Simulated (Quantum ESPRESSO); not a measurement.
# Band extrema and thermoelectric coefficients of MgO, part 2 of 5

How do electrons and holes move in MgO? Find the band edges, their curvature and the transport coefficients against doping.

Quantum ESPRESSO 7.5; DFT PBEsol, scalar-relativistic, plane waves, PseudoDojo stringent norm-conserving pseudopotentials.

So far, gap on the ground-state mesh (eV): step 2 (a first look on a coarse mesh) 2.93.

## Step 3: Relaxation

Gaps and masses hang on the geometry, which is therefore relaxed at this level first.

The input, relax.in:

```
&control
   calculation = 'vc-relax'
   prefix = 'x'
   outdir = './tmp'
   pseudo_dir = './pseudo'
   tprnfor = .true.
   tstress = .true.
   forc_conv_thr = 2.0d-05
   etot_conv_thr = 1.0d-07
   nstep = 40
/
&system
   ibrav = 0
   nat = 2
   ntyp = 2
   ecutwfc = 92.0
   occupations = 'fixed'
   nbnd = 10
/
&electrons
   conv_thr = 1.0d-11
   mixing_beta = 0.7
   electron_maxstep = 100
/
&ions
/
&cell
   press_conv_thr = 0.1
/
ATOMIC_SPECIES
 Mg     24.3050  Mg.upf
 O      15.9990  O.upf
CELL_PARAMETERS angstrom
     2.938020952    0.000000000    0.000000000
    -1.469010476    2.544400781    0.000000000
     0.000000000    0.000000000    2.679680000
ATOMIC_POSITIONS crystal
 Mg     0.000000000   0.000000000   0.000000000
 O      0.333333333   0.666666667   0.500000000
K_POINTS automatic
 9 9 8 0 0 0
```

Command:

```console
$ OMP_NUM_THREADS=1 mpirun -n 4 pw.x -nk 4 -in relax.in > relax.out
```

The program printed:

```text
[banner, memory and clock lines left out]
Program PWSCF v.7.5

     Message from routine setup:
     using ibrav=0 with symmetry is DISCOURAGED, use correct ibrav instead

     G-vector sticks info

     bravais-lattice index     =            0
     lattice parameter (alat)  =       5.5521  a.u.
     unit-cell volume          =     135.1823 (a.u.)^3
     number of atoms/cell      =            2
     number of atomic types    =            2
     number of electrons       =        16.00
     number of Kohn-Sham states=           10
     kinetic-energy cutoff     =      92.0000  Ry
     charge density cutoff     =     368.0000  Ry
     scf convergence threshold =      1.0E-11
     mixing beta               =       0.7000
     number of iterations used =            8  plain     mixing
     energy convergence thresh.=      1.0E-07
     force convergence thresh. =      2.0E-05
     press convergence thresh. =      1.0E-01
     Exchange-correlation= PBESOL
                           (   1   4  10   8   0   0   0)
     nstep                     =           40

     celldm(1)=   5.552055  celldm(2)=   0.000000  celldm(3)=   0.000000
     celldm(4)=   0.000000  celldm(5)=   0.000000  celldm(6)=   0.000000

     crystal axes: (cart. coord. in units of alat)
               a(1) = (   1.000000   0.000000   0.000000 )
               a(2) = (  -0.500000   0.866025   0.000000 )
               a(3) = (   0.000000   0.000000   0.912070 )

     reciprocal axes: (cart. coord. in units 2 pi/alat)
               b(1) = (  1.000000  0.577350 -0.000000 )
               b(2) = (  0.000000  1.154701  0.000000 )
               b(3) = (  0.000000 -0.000000  1.096407 )

     PseudoPot. # 1 for Mg read from file:
     ./pseudo/Mg.upf
     Pseudo is Norm-conserving, Zval = 10.0
     Using radial grid of 1510 points,  4 beta functions with:
                l(1) =   0
                l(2) =   0
                l(3) =   1
                l(4) =   1

     PseudoPot. # 2 for O  read from file:
     ./pseudo/O.upf
     Pseudo is Norm-conserving + core correction, Zval =  6.0
     Using radial grid of  936 points,  5 beta functions with:
                l(1) =   0
                l(2) =   0
                l(3) =   1
                l(4) =   1
                l(5) =   2

     atomic species   valence    mass     pseudopotential
     Mg               10.00    24.30500     Mg( 1.00)
     O                 6.00    15.99900     O ( 1.00)

     12 Sym. Ops. (no inversion) found

   Cartesian axes

     site n.     atom                  positions (alat units)
         1        Mg     tau(   1) = (   0.0000000   0.0000000   0.0000000  )
         2        O      tau(   2) = (  -0.0000000   0.5773503   0.4560349  )

     number of k points=    60
                       cart. coord. in units 2pi/alat
        k(    1) = (   0.0000000   0.0000000   0.0000000), wk =   0.0030864
        k(    2) = (   0.0000000   0.0000000   0.1370509), wk =   0.0061728
        k(    3) = (   0.0000000   0.0000000   0.2741018), wk =   0.0061728
        k(    4) = (   0.0000000   0.0000000   0.4111528), wk =   0.0061728
        k(    5) = (   0.0000000   0.0000000  -0.5482037), wk =   0.0030864
        k(    6) = (   0.0000000   0.1283001   0.0000000), wk =   0.0185185
        k(    7) = (   0.0000000   0.1283001   0.1370509), wk =   0.0370370
        k(    8) = (   0.0000000   0.1283001   0.2741018), wk =   0.0370370
        k(    9) = (   0.0000000   0.1283001   0.4111528), wk =   0.0370370
        k(   10) = (   0.0000000   0.1283001  -0.5482037), wk =   0.0185185
        k(   11) = (   0.0000000   0.2566001   0.0000000), wk =   0.0185185
        k(   12) = (   0.0000000   0.2566001   0.1370509), wk =   0.0370370
        k(   13) = (   0.0000000   0.2566001   0.2741018), wk =   0.0370370
        k(   14) = (   0.0000000   0.2566001   0.4111528), wk =   0.0370370
        k(   15) = (   0.0000000   0.2566001  -0.5482037), wk =   0.0185185
        k(   16) = (   0.0000000   0.3849002   0.0000000), wk =   0.0185185
[...]
Dense  grid:    16111 G-vectors     FFT dimensions: (  36,  36,  32)

     Initial potential from superposition of free atoms

     starting charge      15.9992, renormalised to      16.0000
     Starting wfcs are    9 randomized atomic wfcs +    1 random wfcs

     per-process dynamical memory:    18.4 Mb

     Self-consistent Calculation

     iteration #  1     ecut=    92.00 Ry     beta= 0.70
     Davidson diagonalization with overlap
     ethr =  1.00E-02,  avg # of iterations =  4.0

     total energy              =    -151.62845545 Ry
     estimated scf accuracy    <       0.40426149 Ry

     iteration #  2     ecut=    92.00 Ry     beta= 0.70
     Davidson diagonalization with overlap
     ethr =  2.53E-03,  avg # of iterations =  2.0

     total energy              =    -151.73119788 Ry
     estimated scf accuracy    <       0.40795293 Ry

     iteration #  3     ecut=    92.00 Ry     beta= 0.70
     Davidson diagonalization with overlap
     ethr =  2.53E-03,  avg # of iterations =  2.0

     total energy              =    -151.80641500 Ry
     estimated scf accuracy    <       0.00175372 Ry

     iteration #  4     ecut=    92.00 Ry     beta= 0.70
     Davidson diagonalization with overlap
     ethr =  1.10E-05,  avg # of iterations =  2.4

     total energy              =    -151.80664321 Ry
     estimated scf accuracy    <       0.00069622 Ry

     iteration #  5     ecut=    92.00 Ry     beta= 0.70
     Davidson diagonalization with overlap
     ethr =  4.35E-06,  avg # of iterations =  2.0

     total energy              =    -151.80672667 Ry
     estimated scf accuracy    <       0.00001193 Ry

     iteration #  6     ecut=    92.00 Ry     beta= 0.70
     Davidson diagonalization with overlap
     ethr =  7.46E-08,  avg # of iterations =  2.0

     total energy              =    -151.80673076 Ry
     estimated scf accuracy    <       0.00000101 Ry

     iteration #  7     ecut=    92.00 Ry     beta= 0.70
     Davidson diagonalization with overlap
     ethr =  6.30E-09,  avg # of iterations =  1.1

     total energy              =    -151.80673071 Ry
     estimated scf accuracy    <       0.00000021 Ry

     iteration #  8     ecut=    92.00 Ry     beta= 0.70
     Davidson diagonalization with overlap
     ethr =  1.29E-09,  avg # of iterations =  2.0

     total energy              =    -151.80673077 Ry
     estimated scf accuracy    <       0.00000001 Ry

     iteration #  9     ecut=    92.00 Ry     beta= 0.70
     Davidson diagonalization with overlap
     ethr =  7.63E-11,  avg # of iterations =  2.0

[...]
cart. coord. in units 2pi/alat
[...]
k(   53) = (   0.2244089   0.5182502   0.2763899), wk =   0.0740741
        k(   54) = (   0.2244089   0.5182502   0.4145849), wk =   0.0740741
        k(   55) = (   0.2244089   0.5182502  -0.5527799), wk =   0.0370370
        k(   56) = (   0.3366134   0.5830315  -0.0000000), wk =   0.0061728
        k(   57) = (   0.3366134   0.5830315   0.1381950), wk =   0.0123457
        k(   58) = (   0.3366134   0.5830315   0.2763899), wk =   0.0123457
        k(   59) = (   0.3366134   0.5830315   0.4145849), wk =   0.0123457
        k(   60) = (   0.3366134   0.5830315  -0.5527799), wk =   0.0061728

     Dense  grid:    15607 G-vectors     FFT dimensions: (  36,  36,  32)

     Initial potential from superposition of free atoms

     starting charge      15.9992, renormalised to      16.0000
     Starting wfcs are    9 randomized atomic wfcs +    1 random wfcs

     per-process dynamical memory:    17.9 Mb

     Self-consistent Calculation

[...]
total energy              =    -151.80696781 Ry
[...]
iteration #  4     ecut=    92.00 Ry     beta= 0.70
     Davidson diagonalization with overlap
     ethr =  1.01E-05,  avg # of iterations =  2.3

     total energy              =    -151.80715201 Ry
     estimated scf accuracy    <       0.00051045 Ry

     iteration #  5     ecut=    92.00 Ry     beta= 0.70
     Davidson diagonalization with overlap
     ethr =  3.19E-06,  avg # of iterations =  2.0

     total energy              =    -151.80721381 Ry
     estimated scf accuracy    <       0.00000828 Ry

     iteration #  6     ecut=    92.00 Ry     beta= 0.70
     Davidson diagonalization with overlap
     ethr =  5.18E-08,  avg # of iterations =  2.0

     total energy              =    -151.80721695 Ry
     estimated scf accuracy    <       0.00000158 Ry

     iteration #  7     ecut=    92.00 Ry     beta= 0.70
     Davidson diagonalization with overlap
     ethr =  9.86E-09,  avg # of iterations =  1.8

     total energy              =    -151.80721706 Ry
     estimated scf accuracy    <       0.00000010 Ry

     iteration #  8     ecut=    92.00 Ry     beta= 0.70
     Davidson diagonalization with overlap
     ethr =  6.42E-10,  avg # of iterations =  2.0

     total energy              =    -151.80721709 Ry
     estimated scf accuracy    <       0.00000002 Ry

     iteration #  9     ecut=    92.00 Ry     beta= 0.70
     Davidson diagonalization with overlap
     ethr =  1.10E-10,  avg # of iterations =  2.0

     total energy              =    -151.80721710 Ry
     estimated scf accuracy    <          1.9E-11 Ry

     iteration # 10     ecut=    92.00 Ry     beta= 0.70
     Davidson diagonalization with overlap
     ethr =  1.19E-13,  avg # of iterations =  2.1

     total energy              =    -151.80721710 Ry
     estimated scf accuracy    <          1.3E-11 Ry

     iteration # 11     ecut=    92.00 Ry     beta= 0.70
     Davidson diagonalization with overlap
     ethr =  1.00E-13,  avg # of iterations =  2.0

     End of self-consistent calculation

[...]
k =-0.0000-0.0000 0.1382 (  2013 PWs)   bands (ev):

[...]
k =-0.0000-0.0000 0.2764 (  1977 PWs)   bands (ev):

[...]
k =-0.0000-0.0000 0.4146 (  1948 PWs)   bands (ev):

[...]
k =-0.0000 0.1296-0.0000 (  1997 PWs)   bands (ev):

[...]
k =-0.0000 0.1296-0.5528 (  1950 PWs)   bands (ev):

[...]
k =-0.0000 0.2591-0.0000 (  1975 PWs)   bands (ev):

[...]
k =-0.0000 0.2591 0.2764 (  1960 PWs)   bands (ev):

[...]
k =-0.0000 0.2591 0.4146 (  1958 PWs)   bands (ev):

[...]
k =-0.0000 0.2591-0.5528 (  1962 PWs)   bands (ev):

[...]
k =-0.0000 0.3887-0.0000 (  1964 PWs)   bands (ev):

[...]
k =-0.0000 0.3887 0.1382 (  1960 PWs)   bands (ev):

[...]
k =-0.0000 0.3887 0.2764 (  1954 PWs)   bands (ev):

[...]
k =-0.0000 0.3887 0.4146 (  1953 PWs)   bands (ev):

[...]
k =-0.0000 0.3887-0.5528 (  1964 PWs)   bands (ev):

[...]
k =-0.0000 0.5183-0.0000 (  1956 PWs)   bands (ev):

[...]
k =-0.0000 0.5183 0.1382 (  1948 PWs)   bands (ev):

[...]
k =-0.0000 0.5183 0.2764 (  1951 PWs)   bands (ev):

[...]
k =-0.0000 0.5183 0.4146 (  1955 PWs)   bands (ev):

[...]
k =-0.0000 0.5183-0.5528 (  1960 PWs)   bands (ev):

[...]
k = 0.1122 0.5830-0.0000 (  1956 PWs)   bands (ev):

[...]
k = 0.1122 0.5830-0.5528 (  1952 PWs)   bands (ev):

[...]
k = 0.2244 0.3887-0.0000 (  1950 PWs)   bands (ev):

[...]
k = 0.2244 0.3887 0.2764 (  1964 PWs)   bands (ev):

[...]
k = 0.2244 0.3887 0.4146 (  1952 PWs)   bands (ev):

[...]
k = 0.2244 0.3887-0.5528 (  1962 PWs)   bands (ev):

[...]
k = 0.2244 0.5183-0.0000 (  1951 PWs)   bands (ev):

[...]
k = 0.2244 0.5183 0.1382 (  1961 PWs)   bands (ev):

[...]
k = 0.2244 0.5183 0.2764 (  1960 PWs)   bands (ev):

   -64.8242 -31.8489 -31.8199 -31.7754  -7.8246   4.2550   5.7234   6.0197
    15.5383  19.3621

          k = 0.2244 0.5183 0.4146 (  1955 PWs)   bands (ev):

   -64.8200 -31.8419 -31.8175 -31.8143  -7.5431   4.7179   4.8766   6.0922
    14.7057  19.5372

          k = 0.2244 0.5183-0.5528 (  1956 PWs)   bands (ev):

   -64.8182 -31.8389 -31.8349 -31.8120  -7.4175   4.3395   5.0443   6.2477
    14.2759  19.5593

          k = 0.3366 0.5830-0.0000 (  1968 PWs)   bands (ev):

   -64.8298 -31.8502 -31.8421 -31.7149  -8.1068   4.2588   4.2707   8.0660
    16.5778  19.6269

          k = 0.3366 0.5830 0.1382 (  1956 PWs)   bands (ev):

   -64.8281 -31.8473 -31.8397 -31.7324  -8.0100   4.4094   4.4304   7.4197
    16.3589  19.6653

          k = 0.3366 0.5830 0.2764 (  1956 PWs)   bands (ev):

   -64.8238 -31.8403 -31.8339 -31.7745  -7.7619   4.8087   4.8406   6.0721
    15.6783  19.6250

          k = 0.3366 0.5830 0.4146 (  1965 PWs)   bands (ev):

   -64.8195 -31.8333 -31.8281 -31.8164  -7.4897   4.9022   5.2756   5.2940
    14.7891  19.1634

          k = 0.3366 0.5830-0.5528 (  1974 PWs)   bands (ev):

   -64.8177 -31.8337 -31.8304 -31.8257  -7.3684   4.4494   5.4964   5.4976
    14.3638  18.8003

     highest occupied, lowest unoccupied level (ev):     8.0660   11.2184

!    total energy              =    -151.80721710 Ry
     estimated scf accuracy    <          6.2E-14 Ry

     The total energy is the sum of the following terms:
     one-electron contribution =     -77.35541715 Ry
     hartree contribution      =      42.55455018 Ry
     xc contribution           =     -24.06194825 Ry
     ewald contribution        =     -92.94440188 Ry

     convergence has been achieved in  11 iterations

     Forces acting on atoms (cartesian axes, Ry/au):

     atom    1 type  1   force =     0.00000000    0.00000000   -0.00000000
     atom    2 type  2   force =     0.00000000    0.00000000   -0.00000000

     Total force =     0.000000     Total SCF correction =     0.000000

     Computing stress (Cartesian axis) and pressure

          total   stress  (Ry/bohr**3)                   (kbar)     P=       -0.04
  -0.00000031   0.00000000   0.00000000           -0.05        0.00        0.00
   0.00000000  -0.00000031   0.00000000            0.00       -0.05        0.00
   0.00000000   0.00000000  -0.00000023            0.00        0.00       -0.03

     XML data file, charge density, pseudopotentials, collected wavefunctions
```

Run time: 23 s. Hardware: 4 MPI ranks of Arm Neoverse V1, shared host; peak memory 0.08 GiB.

Relaxation path:

| step | energy less that of the first step (eV) | largest force (eV/Å) | volume (Å³) |
| --- | --- | --- | --- |
| 1 | 0.0000 | 0.0000 | 20.03 |
| 2 | -0.0061 | 0.0000 | 19.65 |
| 3 | -0.0067 | 0.0000 | 19.47 |
| 4 | -0.0067 | 0.0000 | 19.48 |
| 5 | -0.0067 | 0.0000 | 19.48 |
| 6 | -0.0066 | 0.0000 | 19.48 |

| conventional cell, symmetrised | before | after | change |
| --- | --- | --- | --- |
| a (Å) | 2.938 | 2.909 | -1.0 % |
| b (Å) | 2.938 | 2.909 | -1.0 % |
| c (Å) | 2.680 | 2.657 | -0.8 % |
| volume (Å³/atom) | 10.02 | 9.74 | -2.8 % |

Final coordinates:

```
Mg O
1.0
     2.90939    0.00000    0.00000
    -1.45470    2.51961    0.00000
     0.00000    0.00000    2.65750
Mg O
1 1
Direct
  0.00000 0.00000 0.00000
  0.33333 0.66667 0.50000
```

This step gave:

* free energy: -2065.4424 eV
* energy per atom: -1032.7212 eV
* volume per atom: 9.740 Å³
* pressure: -0.004333 GPa
* gap on the ground-state mesh: 3.152 eV

The cell shrank by 2.8 % in volume.

(Continued in part 3 of 5.)

[Launcher and loader lines and one remark on files are left out of these logs.]

[Logs are printed without paths, hosts, clocks, repeated set-up lines and the standing remarks that a program may print on its own settings, such as how far it seeks lower states.]

[Hosts, paths, dates, database ids (printed as entryN), source tags and the programs' standing remarks are cut or masked in the printed files.]
